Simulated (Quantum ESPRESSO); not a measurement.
## VO2: which magnetic order is lowest

Aim: find out which collinear order of VO2 costs least.

Program: Quantum ESPRESSO 7.5. Level of theory: LDA with U = 3.2 eV on V d (ortho-atomic projectors); plane waves with GBRV 1.5 LDA potentials, no spin-orbit coupling. Results are calculated unless marked as measured.

## (1) The starting structure

The structure is orthorhombic, space group Pnnm (No. 58). Conventional cell: a = 4.479 Å, b = 4.530 Å, c = 3.038 Å, α = 90.00°, β = 90.00°, γ = 90.00°. Nearest to V lie 6 O at 1.91 to 1.99 Å. Nearest to O lie 3 V at 1.91 to 1.99 Å. Farther neighbours and most contacts between anions are not listed.

The cell comes from Materials Project 2023-11-01, a database of computed structures, and need not be the stable phase.

## (2) Run 1, typed as ferro ++

The signs are those of the starting moments on the seeded atoms, the atoms that are given a moment.

File pw.in:

```
&CONTROL
  calculation = 'scf'
  prefix = 'pwscf'
  outdir = './tmp'
  pseudo_dir = './pseudo'
  disk_io = 'nowf'
/
&SYSTEM
  ibrav = 0
  nat = 6
  ntyp = 2
  ecutwfc = 40
  ecutrho = 280
  nbnd = 37
  occupations = 'smearing'
  smearing = 'fd'
  degauss = 0.00734986
  nspin = 2
  starting_magnetization(1) = 0.1538
  starting_magnetization(2) = 0
/
&ELECTRONS
  conv_thr = 1.2d-08
  electron_maxstep = 150
  mixing_beta = 0.3
/
ATOMIC_SPECIES
V      50.9415 v_lda_v1.4.uspp.F.UPF
O      15.9990 o_lda_v1.2.uspp.F.UPF
CELL_PARAMETERS bohr
   8.4636184396    0.0000000000    0.0000000000
   0.0000000000    8.5595371582    0.0000000000
   0.0000000000    0.0000000000    5.7400620008
ATOMIC_POSITIONS crystal
V       0.0000000000    0.0000000000    0.5000000000
V       0.5000000000    0.5000000000    0.0000000000
O       0.2902670000    0.3083260000    0.5000000000
O       0.7097330000    0.6916740000    0.5000000000
O       0.2097330000    0.8083260000    0.0000000000
O       0.7902670000    0.1916740000    0.0000000000
K_POINTS automatic
8 8 8 0 0 0
HUBBARD {ortho-atomic}
U V-3d 3.2000
```

The run is started by

```
OMP_NUM_THREADS=1 mpirun -n 2 pw.x -nk 2 -in pw.in > pw.out
```

Output:

```text
Program PWSCF v.7.5 starts

     Message from routine setup:
     using ibrav=0 with symmetry is DISCOURAGED, use correct ibrav instead

     K-points division:     npool     =       2
     Subspace diagonalization in iterative solution of the eigenvalue problem:

     G-vector sticks info
     --------------------
     sticks:   dense  smooth     PW     G-vecs:    dense   smooth      PW
     Sum        1609     925    293                32855    14219    2505

     Using Slab Decomposition

     bravais-lattice index     =            0
     lattice parameter (alat)  =       8.4636  a.u.
     unit-cell volume          =     415.8368 (a.u.)^3
     number of atoms/cell      =            6
     number of atomic types    =            2
     number of electrons       =        50.00
     number of Kohn-Sham states=           37
     kinetic-energy cutoff     =      40.0000  Ry
     charge density cutoff     =     280.0000  Ry
     scf convergence threshold =      1.2E-08
     mixing beta               =       0.3000
     number of iterations used =            8  plain     mixing
     Exchange-correlation= SLA  PZ   NOGX NOGC
                           (   1   1   0   0   0   0   0)
     Hubbard projectors: ortho-atomic
     Hubbard parameters of DFT+U (Dudarev formulation) in eV:
     U(V-3d) =  3.2000

     Internal variables: lda_plus_u =T, lda_plus_u_kind = 0

     Internal variables: orbital_resolved =F, hub_pot_fix =F, apply_U = F

     celldm(1)=   8.463618  celldm(2)=   0.000000  celldm(3)=   0.000000
     celldm(4)=   0.000000  celldm(5)=   0.000000  celldm(6)=   0.000000

     crystal axes: (cart. coord. in units of alat)
               a(1) = (   1.000000   0.000000   0.000000 )
               a(2) = (   0.000000   1.011333   0.000000 )
               a(3) = (   0.000000   0.000000   0.678204 )

     reciprocal axes: (cart. coord. in units 2 pi/alat)
               b(1) = (  1.000000  0.000000  0.000000 )
               b(2) = (  0.000000  0.988794  0.000000 )
               b(3) = (  0.000000  0.000000  1.474482 )

     PseudoPot. # 1 for V  read from file:
     v_lda_v1.4.uspp.F.UPF
     Pseudo is Ultrasoft + core correction, Zval = 13.0
     Generated by new atomic code, or converted to UPF format
     Using radial grid of  853 points,  6 beta functions with:
                l(1) =   0
                l(2) =   0
                l(3) =   1
                l(4) =   1
                l(5) =   2
                l(6) =   2
     Q(r) pseudized with  8 coefficients,  rinner =    1.100   1.100   1.100
                                                       1.100   1.100

     PseudoPot. # 2 for O  read from file:
     o_lda_v1.2.uspp.F.UPF
     Pseudo is Ultrasoft + core correction, Zval =  6.0
     Generated by new atomic code, or converted to UPF format
     Using radial grid of  737 points,  5 beta functions with:
                l(1) =   0
                l(2) =   0
                l(3) =   1
                l(4) =   1
                l(5) =   2
     Q(r) pseudized with  8 coefficients,  rinner =    0.900   0.900   0.900
                                                       0.900   0.900

     atomic species   valence    mass     pseudopotential
     V                13.00    50.94150     V ( 1.00)
     O                 6.00    15.99900     O ( 1.00)

     Starting magnetic structure
     atomic species   magnetization
     V               0.154
     O               0.000

      8 Sym. Ops., with inversion, found ( 4 have fractional translation)

   Cartesian axes

     site n.     atom                  positions (alat units)
         1        V      tau(   1) = (   0.0000000   0.0000000   0.3391021  )
         2        V      tau(   2) = (   0.5000000   0.5056665   0.0000000  )
         3        O      tau(   3) = (   0.2902670   0.3118203   0.3391021  )
         4        O      tau(   4) = (   0.7097330   0.6995128   0.3391021  )
         5        O      tau(   5) = (   0.2097330   0.8174868   0.0000000  )
         6        O      tau(   6) = (   0.7902670   0.1938463   0.0000000  )

     number of k points=   125  Fermi-Dirac smearing, width (Ry)=  0.0073

     Number of k-points >= 100: set verbosity='high' to print them.

     Dense  grid:    32855 G-vectors     FFT dimensions: (  48,  48,  32)

     Smooth grid:    14219 G-vectors     FFT dimensions: (  36,  36,  24)

     Check: negative core charge=   -0.000004
     Generating pointlists ...
     new r_m :   0.1757 (alat units)  1.4873 (a.u.) for type    1
     new r_m :   0.1757 (alat units)  1.4873 (a.u.) for type    2

     Initial potential from superposition of free atoms

     starting charge      49.9979, renormalised to      50.0000

     negative rho (up, down):  1.000E-03 7.300E-04

     STARTING HUBBARD OCCUPATIONS:

     =================== HUBBARD OCCUPATIONS ===================
     ------------------------ ATOM    1 ------------------------
     Tr[ns(  1)] (up, down, total) =   3.00000  0.00000  3.00000
     Atomic magnetic moment for atom   1 =   3.00000
     [... lines left out ...]
     ------------------------ ATOM    2 ------------------------
     Tr[ns(  2)] (up, down, total) =   3.00000  0.00000  3.00000
     Atomic magnetic moment for atom   2 =   3.00000
     [... lines left out ...]
     Number of occupied Hubbard levels =    6.0000

     Atomic wfc used for Hubbard projectors are orthogonalized

     Starting wfcs are   36 randomized atomic wfcs +    1 random wfcs

     Self-consistent Calculation

     iteration #  1     ecut=    40.00 Ry     beta= 0.30
     Davidson diagonalization with overlap
     ethr =  1.00E-02,  avg # of iterations =  5.6

     =================== HUBBARD OCCUPATIONS ===================
     ------------------------ ATOM    1 ------------------------
     Tr[ns(  1)] (up, down, total) =   1.65784  0.46818  2.12602
     Atomic magnetic moment for atom   1 =   1.18965
     [... lines left out ...]
     ------------------------ ATOM    2 ------------------------
     Tr[ns(  2)] (up, down, total) =   1.65784  0.46818  2.12602
     Atomic magnetic moment for atom   2 =   1.18965
     [... lines left out ...]
     Number of occupied Hubbard levels =    4.2520

     negative rho (up, down):  1.063E-03 1.280E-03

     total energy              =    -418.62478271 Ry
     estimated scf accuracy    <       2.94640019 Ry

     total magnetization       =     2.00 Bohr mag/cell
     absolute magnetization    =     2.66 Bohr mag/cell

     iteration #  2     ecut=    40.00 Ry     beta= 0.30
     Davidson diagonalization with overlap
     ethr =  5.89E-03,  avg # of iterations =  2.0

     negative rho (up, down):  7.590E-04 1.404E-03

     total energy              =    -419.09172991 Ry
     estimated scf accuracy    <       1.02609586 Ry

     total magnetization       =     2.23 Bohr mag/cell
     absolute magnetization    =     4.15 Bohr mag/cell

     iteration #  3     ecut=    40.00 Ry     beta= 0.30
     Davidson diagonalization with overlap
     ethr =  2.05E-03,  avg # of iterations =  1.1

     negative rho (up, down):  6.358E-04 1.740E-03

     total energy              =    -419.25947568 Ry
     estimated scf accuracy    <       0.17465919 Ry

     total magnetization       =     2.00 Bohr mag/cell
     absolute magnetization    =     2.96 Bohr mag/cell

     [... further iterations left out ...]

     iteration # 24     ecut=    40.00 Ry     beta= 0.30
     Davidson diagonalization with overlap
     ethr =  4.50E-09,  avg # of iterations =  2.0

     negative rho (up, down):  3.436E-04 2.182E-03

     total energy              =    -419.29561744 Ry
     estimated scf accuracy    <       0.00000019 Ry

     total magnetization       =     2.00 Bohr mag/cell
     absolute magnetization    =     3.26 Bohr mag/cell

     iteration # 25     ecut=    40.00 Ry     beta= 0.30
     Davidson diagonalization with overlap
     ethr =  3.81E-10,  avg # of iterations =  1.1

     negative rho (up, down):  3.444E-04 2.182E-03

     total energy              =    -419.29561730 Ry
     estimated scf accuracy    <       0.00000012 Ry

     total magnetization       =     2.00 Bohr mag/cell
     absolute magnetization    =     3.26 Bohr mag/cell

     iteration # 26     ecut=    40.00 Ry     beta= 0.30
     Davidson diagonalization with overlap
     ethr =  2.40E-10,  avg # of iterations =  2.0

     negative rho (up, down):  3.447E-04 2.181E-03

     total energy              =    -419.29561757 Ry
     estimated scf accuracy    <       0.00000002 Ry

     total magnetization       =     2.00 Bohr mag/cell
     absolute magnetization    =     3.25 Bohr mag/cell

     iteration # 27     ecut=    40.00 Ry     beta= 0.30
     Davidson diagonalization with overlap
     ethr =  3.65E-11,  avg # of iterations =  1.9

     negative rho (up, down):  3.447E-04 2.181E-03

     Magnetic moment per site  (integrated on atomic sphere of radius R)
     atom   1 (R=0.176)  charge=  9.4343  magn=  0.9906
     atom   2 (R=0.176)  charge=  9.4343  magn=  0.9906
     atom   3 (R=0.176)  charge=  5.2524  magn= -0.1466
     atom   4 (R=0.176)  charge=  5.2524  magn= -0.1466
     atom   5 (R=0.176)  charge=  5.2524  magn= -0.1466
     atom   6 (R=0.176)  charge=  5.2524  magn= -0.1466

     End of self-consistent calculation

     =================== HUBBARD OCCUPATIONS ===================
     ------------------------ ATOM    1 ------------------------
     Tr[ns(  1)] (up, down, total) =   2.26698  0.92877  3.19575
     Atomic magnetic moment for atom   1 =   1.33821
     [... lines left out ...]
     ------------------------ ATOM    2 ------------------------
     Tr[ns(  2)] (up, down, total) =   2.26698  0.92877  3.19575
     Atomic magnetic moment for atom   2 =   1.33821
     [... lines left out ...]
     Number of occupied Hubbard levels =    6.3915

     Number of k-points >= 100: set verbosity='high' to print the bands.

     the Fermi energy is     9.5591 ev

!    total energy              =    -419.29561760 Ry
     estimated scf accuracy    <          4.6E-09 Ry
     smearing contrib. (-TS)   =      -0.00986639 Ry
     internal energy E=F+TS    =    -419.28575121 Ry

     The total energy is F=E-TS. E is the sum of the following terms:
     one-electron contribution =    -161.89246536 Ry
     hartree contribution      =     103.93606867 Ry
     xc contribution           =     -67.11456551 Ry
     ewald contribution        =    -294.65795026 Ry
     Hubbard energy            =       0.44316125 Ry

     total magnetization       =     2.00 Bohr mag/cell
     absolute magnetization    =     3.25 Bohr mag/cell

     convergence has been achieved in  27 iterations

=------------------------------------------------------------------------------=
   JOB DONE.
=------------------------------------------------------------------------------=
```

Run time: 5.5 min. Hardware: 2 MPI ranks of Arm Neoverse V1, shared host; peak memory 0.6 GiB.

Spin moment in the atom's sphere by atom:

```
atom  spin moment in the atom's sphere (μB)
  V1                                  0.991
  V2                                  0.991
  O3                                 -0.147
  O4                                 -0.147
  O5                                 -0.147
  O6                                 -0.147
```

Numbers from this step:

```yaml
smearing_term_ts: 0.1342 eV
magnetization: 2 μB
absolute_magnetization: 3.254 μB
final_state: ferromagnetic
```

[end of part 1 of 3]

[Logs and program files are shortened in this print: banners, set-up blocks, solver, clock and traceback lines can be left out without a mark of their own.]

[Logs are printed without paths, hosts, clocks, repeated set-up lines and the standing remarks that a program may print on its own settings, such as how far it seeks lower states.]

[Hosts, paths, dates, database ids (printed as entryN), source tags and the programs' standing remarks are cut or masked in the printed files.]

[Where a cell is said to come from a database of computed structures, the database is the Materials Project.]
